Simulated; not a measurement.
## LiF (Griceite, Fm-3m): free strain along [111] against strain, fitted and tested on a withheld row

System: LiF (Griceite, Fm-3m), 1 Li and 1 F in the cell. From the study “LiF (Griceite, Fm-3m) under biaxial strain in the (111) plane”.

Method: DFT LDA, scalar-relativistic, plane waves, PAW; PAW set soft_1. Settings shared by all rows: cutoff 420 eV. The PAW files were made for PBE; the program adapts parts of them to the functional of the run, but their partial waves stay those of PBE, an approximation that was not tested in this session. Only the zone centre was solved, so an instability at another wavevector cannot show here.

Stress is positive in compression; energies are extrapolated to zero smearing, and E0 is that at rest; the axis is the normal of the plane; the edges not held and the atoms are relaxed in each cell.

Computed values, one withheld:

```tsv
strain (%)	free strain along [111] (%)
-4	1.811
-3	1.359
-2	0.907
-1	?
0	0.000
1	-0.460
2	-0.926
3	-1.396
4	-1.878
```

**Question.** Choose a law, fit it, and give the withheld free strain along [111] (strain = -1 %).

**Law.** A free edge answers a strain in proportion at first, so a cubic holds the ratio and its change. In symbols, y = c0 + c1 x + c2 x² + c3 x³, both in %, with free strain along [111] in %.

**Fit.** Least squares on 8 rows gives c0 = -6.1294e-4, c1 = -0.45704, c2 = -0.0020474 and c3 = -2.5275e-4.

```tsv
strain (%)	computed	fit	computed − fit
-4	1.811	1.8110	0.0000
-3	1.359	1.3589	0.0001
-2	0.907	0.9073	-0.0003
0	0.000	-0.0006	0.0006
1	-0.460	-0.4600	0.0000
2	-0.926	-0.9249	-0.0011
3	-1.396	-1.3970	0.0010
4	-1.878	-1.8777	-0.0003
```

At zero strain the ratio is −c1 = 0.457, the biaxial relaxation ratio of this plane.

**Prediction.** At strain = -1 % the law predicts 0.4546 %. The computed value is 0.452 %, 0.0026 below the prediction (0.6 % of it). The row lies between fitted rows, so this is an interpolation. The miss is 4.5 times the rms residual of the fit, 0.0006.

Measured cost of this study's runs, whether or not they are used above (LDA, LiF, 2 atoms, cutoff 420 eV), all on 4 threads of Arm Neoverse N1, shared host:

| run | k-mesh | runs | wall time |
| --- | --- | --- | --- |
| cell relaxation | 10×10×10 | 2 | 0.81 to 2.6 s each |
| cell relaxation | 12×12×12 | 9 | 1.6 to 5.5 s each |
| DFPT phonons | 12×12×12 | 9 | 6.2 to 11 s each |

[Logs are printed without paths, hosts, clocks, repeated set-up lines and the standing remarks that a program may print on its own settings, such as how far it seeks lower states.]

[Hosts, paths, dates, database ids (printed as entryN), source tags and the programs' standing remarks are cut or masked in the printed files.]
